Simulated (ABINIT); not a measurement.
# Quasiparticle gap of CdTe (F-43m) in ABINIT, part 2 of 3

Aim: the G0W0 gap of CdTe (F-43m) on PBE, step by step.

ABINIT 10.8.3; PBE and many-body steps on it, plane waves. Known limits of the many-body steps: not at the basis limit; mesh may overstate the screening; no spin-orbit coupling; coarse k mesh.

So far. Step 2 (Ground state): The gap is direct, at Γ.

### Step 3. Bands along the symmetry lines

Level of this step: DFT, PBE, plane waves, norm-conserving pseudopotentials (ABINIT).

Levels along a band path, at the cheap level, show where the edges lie and whether the meshes to come will hold them.

run.abi

```
acell 3*1.0 Angstrom
rprim 
  0.000000000000 3.240000000000 3.240000000000
  3.240000000000 0.000000000000 3.240000000000
  3.240000000000 3.240000000000 0.000000000000
ntypat 2
znucl 48 52
natom 2
typat 1 2
xred 
  0.000000000000 0.000000000000 0.000000000000
  0.250000000000 0.250000000000 0.250000000000
pp_dirpath "pseudos"
pseudos "Cd.upf, Te.upf"
ecut 47
iscf -2
irdden 1
kptopt 0
nkpt 50
kpt 
  0.00000000 0.00000000 0.00000000
  -0.06250000 -0.06250000 0.00000000
  -0.12500000 -0.12500000 0.00000000
  -0.18750000 -0.18750000 0.00000000
  -0.25000000 -0.25000000 0.00000000
  -0.31250000 -0.31250000 0.00000000
  -0.37500000 -0.37500000 0.00000000
  -0.43750000 -0.43750000 0.00000000
  -0.50000000 -0.50000000 0.00000000
  -0.48437500 -0.48437500 0.03125000
  -0.46875000 -0.46875000 0.06250000
  -0.45312500 -0.45312500 0.09375000
  -0.43750000 -0.43750000 0.12500000
  -0.42187500 -0.42187500 0.15625000
  -0.40625000 -0.40625000 0.18750000
  -0.39062500 -0.39062500 0.21875000
  -0.37500000 -0.37500000 0.25000000
  -0.37500000 0.00000000 0.37500000
  -0.32812500 0.00000000 0.32812500
  -0.28125000 0.00000000 0.28125000
  -0.23437500 0.00000000 0.23437500
  -0.18750000 0.00000000 0.18750000
  -0.14062500 0.00000000 0.14062500
  -0.09375000 0.00000000 0.09375000
  -0.04687500 0.00000000 0.04687500
  0.00000000 0.00000000 0.00000000
  0.00000000 0.00000000 0.06250000
  0.00000000 0.00000000 0.12500000
  0.00000000 0.00000000 0.18750000
  0.00000000 0.00000000 0.25000000
  0.00000000 0.00000000 0.31250000
  0.00000000 0.00000000 0.37500000
  0.00000000 0.00000000 0.43750000
  0.00000000 0.00000000 0.50000000
  -0.06250000 -0.03125000 0.46875000
  -0.12500000 -0.06250000 0.43750000
  -0.18750000 -0.09375000 0.40625000
  -0.25000000 -0.12500000 0.37500000
  -0.31250000 -0.15625000 0.34375000
  -0.37500000 -0.18750000 0.31250000
  -0.43750000 -0.21875000 0.28125000
  -0.50000000 -0.25000000 0.25000000
  -0.50000000 -0.28125000 0.21875000
  -0.50000000 -0.31250000 0.18750000
  -0.50000000 -0.34375000 0.15625000
  -0.50000000 -0.37500000 0.12500000
  -0.50000000 -0.40625000 0.09375000
  -0.50000000 -0.43750000 0.06250000
  -0.50000000 -0.46875000 0.03125000
  -0.50000000 -0.50000000 0.00000000
istwfk *1
nband 32
nbdbuf 5
tolwfr 1e-07
nstep 50
prtwf 0
prtvol 0
indata_prefix "in"
outdata_prefix "out"
tmpdata_prefix "tmp"
```

Run with:

```
OMP_NUM_THREADS=1 mpirun -n 4 abinit run.abi > log
```

Numbers of over 12 decimals in the logs are rounded to 6 here.

Log:

```text
.Version 10.8.3 of ABINIT. v10.8.2 released Aug 2026.

 Symmetries : space group F-4 3 m (#216); Bravais cF (face-center cubic)
[... echo of the input left out ...]
== DATASET  1 ==================================================================
-   mpi_nproc: 4, omp_nthreads: 1 (-1 if OMP is not activated)

--- !DatasetInfo
iteration_state: {dtset: 1, }
dimensions: {natom: 2, nkpt: 50, mband: 32, nsppol: 1, nspinor: 1, nspden: 1, mpw: 7120, }
cutoff_energies: {ecut:  47.0, pawecutdg:  -1.0, }
electrons: {nelect:   4.40000000E+01, charge:   0.00000000E+00, occopt:   1.00000000E+00, tsmear:   1.00000000E-02, }

 Real(R)+Recip(G) space primitive vectors, cartesian coordinates (Bohr,Bohr^-1):
 R(1)=  0.0000000  6.1227126  6.1227126  G(1)= -0.0816631  0.0816631  0.0816631
 R(2)=  6.1227126  0.0000000  6.1227126  G(2)=  0.0816631 -0.0816631  0.0816631
 R(3)=  6.1227126  6.1227126  0.0000000  G(3)=  0.0816631  0.0816631 -0.0816631
 Unit cell volume ucvol=  4.5905173E+02 bohr^3
 Angles (23,13,12)=  6.00000000E+01  6.00000000E+01  6.00000000E+01 degrees

 getcut: wavevector=  0.0000  0.0000  0.0000  ngfft=  54  54  54
         ecut(hartree)=     47.000   => boxcut(ratio)=   2.02148

--- Pseudopotential description ------------------------------------------------
- Cd Generated using ONCVPSP code by D. R. Hamann
- 48.00000  20.00000  171031                  znucl, zion, pspdat
12 -101130 2 -1 1368                          pspcod,pspxc,lmax,lloc,mmax
     nproj     2     2     2     0
  pspatm : epsatm=   19.67729986
         --- l  ekb(1:nproj) -->
             0   19.509009    1.513170
             1   10.238708    1.182974
             2    0.797507    0.093141
 pspatm: atomic psp has been read  and splines computed

- Te Generated using ONCVPSP code by D. R. Hamann
- 52.00000  24.00000  220131                  znucl, zion, pspdat
12 -101130 3 -1 1294                          pspcod,pspxc,lmax,lloc,mmax
     nproj     2     2     2     2
  pspatm : epsatm=   28.89495404
         --- l  ekb(1:nproj) -->
[...]
pspatm: atomic psp has been read  and splines computed

--------------------------------------------------------------------------------

================================================================================
 prteigrs : about to open file out_EIG
 Non-SCF case, kpt    1 (  0.00000  0.00000  0.00000), residuals and eigenvalues=
  9.19E-08  1.63E-08  5.33E-08  8.30E-08  9.49E-08  2.66E-08  3.80E-08  6.01E-08
  1.16E-08  4.29E-08  7.43E-08  1.37E-08  4.93E-08  4.44E-08  3.83E-08  5.62E-08
  3.62E-08  5.64E-08  5.16E-08  3.48E-08  2.65E-08  5.41E-08  8.04E-08  3.02E-08
[...]
-5.6348E+00 -3.7983E+00 -3.7983E+00 -3.7983E+00 -3.5571E+00 -2.1253E+00
 -2.1253E+00 -2.1253E+00 -1.1257E+00 -1.1257E+00 -1.1257E+00 -1.1254E+00
 -1.1254E+00 -2.1246E-01 -1.0626E-01 -1.0626E-01 -1.0626E-01 -9.6695E-02
[...]
5.6860E-01  5.6860E-01
 Non-SCF case, kpt    2 ( -0.06250 -0.06250  0.00000), residuals and eigenvalues=
[...]
5.7252E-01  5.9101E-01
 Non-SCF case, kpt    3 ( -0.12500 -0.12500  0.00000), residuals and eigenvalues=
[...]
5.8425E-01  6.1077E-01
[...]
Non-SCF case, kpt   49 ( -0.50000 -0.46875  0.03125), residuals and eigenvalues=
[...]
6.5155E-01  7.0497E-01
 Non-SCF case, kpt   50 ( -0.50000 -0.50000  0.00000), residuals and eigenvalues=
[...]
-7.8627E-02  4.0139E-02  1.2986E-01  1.2986E-01  2.9440E-01  2.9675E-01
  5.2262E-01  5.3443E-01  5.3443E-01  5.9983E-01  6.2815E-01  6.2815E-01
  6.4287E-01  7.0161E-01

--- !ResultsGS
iteration_state: {dtset: 1, }
comment   : Summary of ground state results
lattice_vectors:
- [  0.0000000,   6.1227126,   6.1227126, ]
- [  6.1227126,   0.0000000,   6.1227126, ]
- [  6.1227126,   6.1227126,   0.0000000, ]
lattice_lengths: [   8.65882,    8.65882,    8.65882, ]
lattice_angles: [ 60.000,  60.000,  60.000, ] # degrees, (23, 13, 12)
lattice_volume:   4.5905173E+02
convergence: {deltae:  0.000E+00, res2:  0.000E+00, residm:  9.967E-08, diffor:  0.000E+00, }
etotal    :  -4.55693941E+02
entropy   :   0.00000000E+00
fermie    :   1.98221920E-01
cartesian_stress_tensor: null
pressure_GPa: null
xred      :
- [  0.0000E+00,   0.0000E+00,   0.0000E+00, Cd]
- [  2.5000E-01,   2.5000E-01,   2.5000E-01, Te]
cartesian_forces: null
force_length_stats: {min: null, max: null, mean: null, }

 Integrated electronic density in atomic spheres:
 ------------------------------------------------
 Atom  Sphere_radius  Integrated_density
[...]
================================================================================

 ----iterations are completed or convergence reached----

 Mean square residual over all n,k,spin=   51.425E-09; max=  99.671E-09
 reduced coordinates (array xred) for    2 atoms
       0.000000000000      0.000000000000      0.000000000000
       0.250000000000      0.250000000000      0.250000000000

 cartesian coordinates (angstrom) at end:
    1      0.000000     0.000000     0.000000
    2      1.620000     1.620000     1.620000
 length scales=  1.889726125908  1.889726125908  1.889726125908 bohr
              =  1.000000000000  1.000000000000  1.000000000000 angstroms
 prteigrs : about to open file out_EIG
 Eigenvalues (hartree) for nkpt=  50  k points:
 kpt#   1, nband= 32, wtk=  1.00000, kpt=  0.0000  0.0000  0.0000 (reduced coord)
[...]
kpt#   2, nband= 32, wtk=  1.00000, kpt= -0.0625 -0.0625  0.0000 (reduced coord)
[...]
kpt#   3, nband= 32, wtk=  1.00000, kpt= -0.1250 -0.1250  0.0000 (reduced coord)
[...]
kpt#  49, nband= 32, wtk=  1.00000, kpt= -0.5000 -0.4687  0.0313 (reduced coord)
[...]
kpt#  50, nband= 32, wtk=  1.00000, kpt= -0.5000 -0.5000  0.0000 (reduced coord)
[...]
-0.10022   -0.09559   -0.07863    0.04014    0.12986    0.12986    0.29440    0.29675
   0.52262    0.53443    0.53443    0.59983    0.62815    0.62815    0.64287    0.70161

== END DATASET(S) ==============================================================
================================================================================

 -outvars: echo values of variables after computation  --------
            nband          32
             nkpt          50
          spgroup         216
 [... the other variables as echoed above ...]

 Calculation completed.
```

It took 52 s on 4 MPI ranks of Arm Neoverse V1, shared host; peak memory 0.46 GiB; 3.5 min of CPU time.

Numbers from this step:

```
gap                        : 0.7704 eV
k of the valence top       : 0, 0, 0
k of the conduction bottom : 0, 0, 0
least direct gap           : 0.7704 eV
```

The gap is 0.770 eV, as in the run before at this level.

Electronic bands along the path, in eV, zero at the top of the highest filled band:

```tsv
point	band 19	band 20	band 21	band 22	band 23	band 24	band 25	band 26
Γ	-8.03	0.00	0.00	0.00	0.77	4.62	4.62	4.62
halfway	-8.00	-2.66	-1.08	-1.08	2.95	3.34	6.49	6.49
X	-7.53	-4.30	-1.86	-1.86	2.62	2.68	8.83	9.15
halfway	-7.51	-4.27	-2.15	-1.78	2.72	3.25	8.10	8.50
U	-7.49	-4.20	-2.55	-1.54	2.91	4.53	7.36	7.48
jump to K	-7.49	-4.20	-2.55	-1.54	2.91	4.53	7.36	7.48
halfway	-7.96	-3.01	-1.49	-0.45	2.83	4.90	5.33	5.46
Γ	-8.03	0.00	0.00	0.00	0.77	4.62	4.62	4.62
halfway	-8.03	-2.72	-0.43	-0.43	1.99	5.17	5.17	5.37
L	-7.67	-4.42	-0.77	-0.77	1.82	5.21	5.21	7.07
halfway	-7.58	-4.23	-2.06	-1.26	3.24	4.61	5.99	7.21
W	-7.45	-4.18	-2.32	-2.19	4.26	4.69	5.57	6.32
halfway	-7.49	-4.24	-2.10	-2.04	3.32	3.32	7.47	7.56
X	-7.53	-4.30	-1.86	-1.86	2.62	2.68	8.83	9.15
```

The electronic bands as a text plot (rows in eV, shown from -8.0 to 6.8 only):

```
    6.5 |     ++            ++                 +         ++++
    5.8 |    +              ++++             ++      ++++ ++
    5.2 |  ++              ++++++++++      ++++++++++    +
    4.6 |++               +     ++++++++++++        ++++++++
    4.0 |  ++            +                              +++++
    3.4 |    +++++     ++   ++++                      ++     +
    2.8 |    +++++++++++++++    +                    +        +++
    2.2 |  ++                    ++++      +++++  +++
    1.5 | +                          +   ++     ++
    0.9 |+                            +++
    0.3 |
   -0.3 |****                   ***************
   -0.9 |    ***            **** **      **    *******
   -1.5 |  **   ***** ******    *  **               *****
   -2.2 |    *       ****   **** **        *          ***********
   -2.8 |     **         ***    *           *
   -3.4 |       **            **             **
   -4.0 |         ************                 **    ************
   -4.6 |                                        ****
   -5.2 |
   -5.8 |
   -6.5 |
   -7.1 |
   -7.7 |     *******************            ********************
         Γ           X  U|K            Γ         L        W     X
```

### Step 4. Empty states on the mesh, 4×4×4 mesh, 366 bands

The sums over transitions need many empty states on a uniform mesh; this step solves for them.

run.abi

```
acell 3*1.0 Angstrom
rprim 
  0.000000000000 3.240000000000 3.240000000000
  3.240000000000 0.000000000000 3.240000000000
  3.240000000000 3.240000000000 0.000000000000
ntypat 2
znucl 48 52
natom 2
typat 1 2
xred 
  0.000000000000 0.000000000000 0.000000000000
  0.250000000000 0.250000000000 0.250000000000
pp_dirpath "pseudos"
pseudos "Cd.upf, Te.upf"
ecut 47
ngkpt 4 4 4
nshiftk 1
shiftk 0 0 0
kptopt 1
chksymbreak 0
iscf -2
irdden 1
istwfk *1
nband 366
nbdbuf 32
tolwfr 1e-09
nstep 60
prtvol 0
indata_prefix "in"
outdata_prefix "out"
tmpdata_prefix "tmp"
```

Log:

```text
.Version 10.8.3 of ABINIT. v10.8.2 released Aug 2026.

 Symmetries : space group F-4 3 m (#216); Bravais cF (face-center cubic)
[... echo of the input left out ...]
== DATASET  1 ==================================================================
-   mpi_nproc: 4, omp_nthreads: 1 (-1 if OMP is not activated)

--- !DatasetInfo
iteration_state: {dtset: 1, }
dimensions: {natom: 2, nkpt: 8, mband: 366, nsppol: 1, nspinor: 1, nspden: 1, mpw: 7120, }
cutoff_energies: {ecut:  47.0, pawecutdg:  -1.0, }
electrons: {nelect:   4.40000000E+01, charge:   0.00000000E+00, occopt:   1.00000000E+00, tsmear:   1.00000000E-02, }

 Real(R)+Recip(G) space primitive vectors, cartesian coordinates (Bohr,Bohr^-1):
 R(1)=  0.0000000  6.1227126  6.1227126  G(1)= -0.0816631  0.0816631  0.0816631
 R(2)=  6.1227126  0.0000000  6.1227126  G(2)=  0.0816631 -0.0816631  0.0816631
 R(3)=  6.1227126  6.1227126  0.0000000  G(3)=  0.0816631  0.0816631 -0.0816631
 Unit cell volume ucvol=  4.5905173E+02 bohr^3
 Angles (23,13,12)=  6.00000000E+01  6.00000000E+01  6.00000000E+01 degrees

 getcut: wavevector=  0.0000  0.0000  0.0000  ngfft=  54  54  54
         ecut(hartree)=     47.000   => boxcut(ratio)=   2.02148

--- Pseudopotential description ------------------------------------------------
- Cd Generated using ONCVPSP code by D. R. Hamann
- 48.00000  20.00000  171031                  znucl, zion, pspdat
12 -101130 2 -1 1368                          pspcod,pspxc,lmax,lloc,mmax
     nproj     2     2     2     0
  pspatm : epsatm=   19.67729986
         --- l  ekb(1:nproj) -->
             0   19.509009    1.513170
             1   10.238708    1.182974
             2    0.797507    0.093141
 pspatm: atomic psp has been read  and splines computed

- Te Generated using ONCVPSP code by D. R. Hamann
- 52.00000  24.00000  220131                  znucl, zion, pspdat
12 -101130 3 -1 1294                          pspcod,pspxc,lmax,lloc,mmax
     nproj     2     2     2     2
  pspatm : epsatm=   28.89495404
         --- l  ekb(1:nproj) -->
[...]
pspatm: atomic psp has been read  and splines computed

--------------------------------------------------------------------------------

================================================================================
 prteigrs : about to open file out_EIG
 Non-SCF case, kpt    1 (  0.00000  0.00000  0.00000), residuals and eigenvalues=
  8.82E-11  7.77E-11  1.02E-10  9.96E-11  4.02E-10  1.37E-10  4.14E-10  9.31E-10
  4.97E-10  6.13E-10  5.55E-10  1.64E-10  3.67E-10  2.92E-11  6.45E-11  3.43E-10
  5.17E-10  4.21E-10  5.72E-10  1.34E-10  1.18E-10  2.78E-10  1.07E-10  6.66E-11
[...]
4.32E-04  9.01E-05  2.40E-04  3.20E-04  3.46E-04  7.74E-04
 -5.6348E+00 -3.7983E+00 -3.7983E+00 -3.7983E+00 -3.5571E+00 -2.1253E+00
 -2.1253E+00 -2.1253E+00 -1.1257E+00 -1.1257E+00 -1.1257E+00 -1.1254E+00
[...]
6.1089E+00  6.1201E+00  6.1204E+00  6.1671E+00  6.1672E+00  6.1724E+00
 prteigrs : prtvol=0 or 1, do not print more k-points.

--- !ResultsGS
iteration_state: {dtset: 1, }
comment   : Summary of ground state results
lattice_vectors:
- [  0.0000000,   6.1227126,   6.1227126, ]
- [  6.1227126,   0.0000000,   6.1227126, ]
- [  6.1227126,   6.1227126,   0.0000000, ]
lattice_lengths: [   8.65882,    8.65882,    8.65882, ]
lattice_angles: [ 60.000,  60.000,  60.000, ] # degrees, (23, 13, 12)
lattice_volume:   4.5905173E+02
convergence: {deltae:  0.000E+00, res2:  0.000E+00, residm:  9.950E-10, diffor:  0.000E+00, }
etotal    :  -4.55693941E+02
entropy   :   0.00000000E+00
fermie    :   1.98221920E-01
cartesian_stress_tensor: null
pressure_GPa: null
xred      :
- [  0.0000E+00,   0.0000E+00,   0.0000E+00, Cd]
- [  2.5000E-01,   2.5000E-01,   2.5000E-01, Te]
cartesian_forces: null
force_length_stats: {min: null, max: null, mean: null, }

 Integrated electronic density in atomic spheres:
 ------------------------------------------------
 Atom  Sphere_radius  Integrated_density
[...]
================================================================================

 ----iterations are completed or convergence reached----

 Mean square residual over all n,k,spin=   39.600E-11; max=  99.504E-11
 reduced coordinates (array xred) for    2 atoms
       0.000000000000      0.000000000000      0.000000000000
       0.250000000000      0.250000000000      0.250000000000

 cartesian coordinates (angstrom) at end:
    1      0.000000     0.000000     0.000000
    2      1.620000     1.620000     1.620000
 length scales=  1.889726125908  1.889726125908  1.889726125908 bohr
              =  1.000000000000  1.000000000000  1.000000000000 angstroms
 prteigrs : about to open file out_EIG
 Eigenvalues (hartree) for nkpt=   8  k points:
 kpt#   1, nband=366, wtk=  0.01563, kpt=  0.0000  0.0000  0.0000 (reduced coord)
[...]
5.82427    5.82427    5.85829    5.85829    5.86273    5.86273    5.86273    5.90417
   5.90417    5.90417    5.95546    5.99340    5.99340    5.99340    6.10820    6.10824
   6.10889    6.12009    6.12037    6.16711    6.16718    6.17242
 prteigrs : prtvol=0 or 1, do not print more k-points.

== END DATASET(S) ==============================================================
================================================================================

 -outvars: echo values of variables after computation  --------
            nband         366
             nkpt           8
          spgroup         216
 [... the other variables as echoed above ...]

 Calculation completed.
```

Wall time 6.1 min (4 MPI ranks); peak memory 0.7 GiB; 25 min of CPU time.

Numbers from this step:

```
gap                                                           : 0.7704 eV
k of the valence top                                          : 0, 0, 0
k of the conduction bottom                                    : 0, 0, 0
least direct gap                                              : 0.7704 eV
k points computed                                             : 8
lowest point of the top converged band, above the valence top : 149.9984 eV
```

On this mesh the gap is 0.770 eV.

### Step 5. Screening, 4×4×4 mesh, 334 bands, screening to 201.4 eV

The RPA dielectric matrix is built and inverted for each q.

This step: RPA screening on PBE, plane waves, norm-conserving pseudopotentials.

run.abi, as its differences from that of step 4:

```diff
@@ -20,10 +20,11 @@
 chksymbreak 0
-iscf -2
-irdden 1
 istwfk *1
-nband 366
-nbdbuf 32
-tolwfr 1e-09
-nstep 60
-prtvol 0
+occopt 1
+irdwfk 1
+optdriver 3
+nband 334
+ecuteps 7.4
+inclvkb 2
+awtr 1
+symchi 1
 indata_prefix "in"
```

Log:

```text
.Version 10.8.3 of ABINIT. v10.8.2 released Aug 2026.

 Symmetries : space group F-4 3 m (#216); Bravais cF (face-center cubic)
[... echo of the input left out ...]
== DATASET  1 ==================================================================
-   mpi_nproc: 4, omp_nthreads: 1 (-1 if OMP is not activated)

--- !DatasetInfo
iteration_state: {dtset: 1, }
dimensions: {natom: 2, nkpt: 8, mband: 334, nsppol: 1, nspinor: 1, nspden: 1, mpw: 7120, }
cutoff_energies: {ecut:  47.0, pawecutdg:  -1.0, }
electrons: {nelect:   4.40000000E+01, charge:   0.00000000E+00, occopt:   1.00000000E+00, tsmear:   1.00000000E-02, }

 SCREENING: Calculation of the susceptibility and dielectric matrices

 Based on a program developped by R.W. Godby, V. Olevano, G. Onida, and L. Reining.
 Incorporated in ABINIT by V. Olevano, G.-M. Rignanese, and M. Torrent.
.Using double precision arithmetic ; gwpc =  8

[... cell and pseudopotentials left out ...]
--------------------------------------------------------------------------------

 ==== K-mesh for the wavefunctions ====
 Number of points in the irreducible wedge :     8
[... list of points left out ...]
 Together with 24 symmetry operations and time-reversal symmetry
 yields    64 points in the full Brillouin Zone.

 ==== Q-mesh for the screening function ====
 Number of points in the irreducible wedge :     8
[... list of points left out ...]
 Together with 24 symmetry operations and time-reversal symmetry
 yields    64 points in the full Brillouin Zone.

 setmesh: FFT mesh size selected  =    40x   40x   40
          total number of points  =        64000

 vcoul_init : cutoff-mode = AUXILIARY_FUNCTION
 q-points for optical limit:   1
     1)      0.000010    0.000020    0.000030

- screening: taking advantage of time-reversal symmetry
- Maximum band index for partially occupied states nbvw = 22
- Remaining bands to be divided among processors   nbcw = 312
- Number of bands treated by each node ~78

 Number of electrons calculated from density =   44.0000; Expected =   44.0000
 average of density, n =  0.095850
 r_s =    1.3555
 omega_plasma =   29.8642 [eV]

 calculating chi0 at frequencies [eV] :
  1    0.000000E+00    0.000000E+00
  2    0.000000E+00    2.986422E+01

--------------------------------------------------------------------------------
  q-point number  1        q = ( 0.000000, 0.000000, 0.000000) [r.l.u.]
--------------------------------------------------------------------------------
[... chi0 elements left out ...]
 For q-point:  0.000010 0.000020 0.000030
  dielectric constant =  25.8133
  dielectric constant without local fields =  27.0576

  Average fulfillment of the sum rule on Im[epsilon] for q-point    1 :     79.15  [%]
[... wings left out ...]
  q-point number  2        q = ( 0.250000, 0.000000, 0.000000) [r.l.u.]
--------------------------------------------------------------------------------
[... chi0 elements left out ...]
  Average fulfillment of the sum rule on Im[epsilon] for q-point    2 :     84.66  [%]

 [... 6 further q-points ...]
```

It took 8.7 min on 4 MPI ranks; peak memory 4 GiB.

This step gave:

```
ε∞ with local fields, on this mesh, along the program's q direction : 25.81
the same without local fields                                       : 27.06
plasma frequency                                                    : 29.86 eV
plane waves in the screening matrix                                 : 459
```

Local fields lower ε∞ by 5 %.

(Continued in part 3 of 3.)

[Paths, hosts, dates, memory and timing lines, banners, echoed tables and standing remarks are left out of the program output.]

[Logs are printed without paths, hosts, clocks, repeated set-up lines and the standing remarks that a program may print on its own settings, such as how far it seeks lower states.]

[Runs of the session that timed out or met a known fault of the program may be left out.]

[Hosts, paths, dates, database ids (printed as entryN), source tags and the programs' standing remarks are cut or masked in the printed files.]

[G0W0 gaps are taken among the corrected bands and points alone; a level outside them can change the order at an edge.]

[Where the unnamed code stands beside ABINIT at settings called matched, ABINIT's density can come from a denser mesh and the files from another edition; pairs whose starting gaps differed by over 0.03 eV were left out, so agreement reads better than it is.]
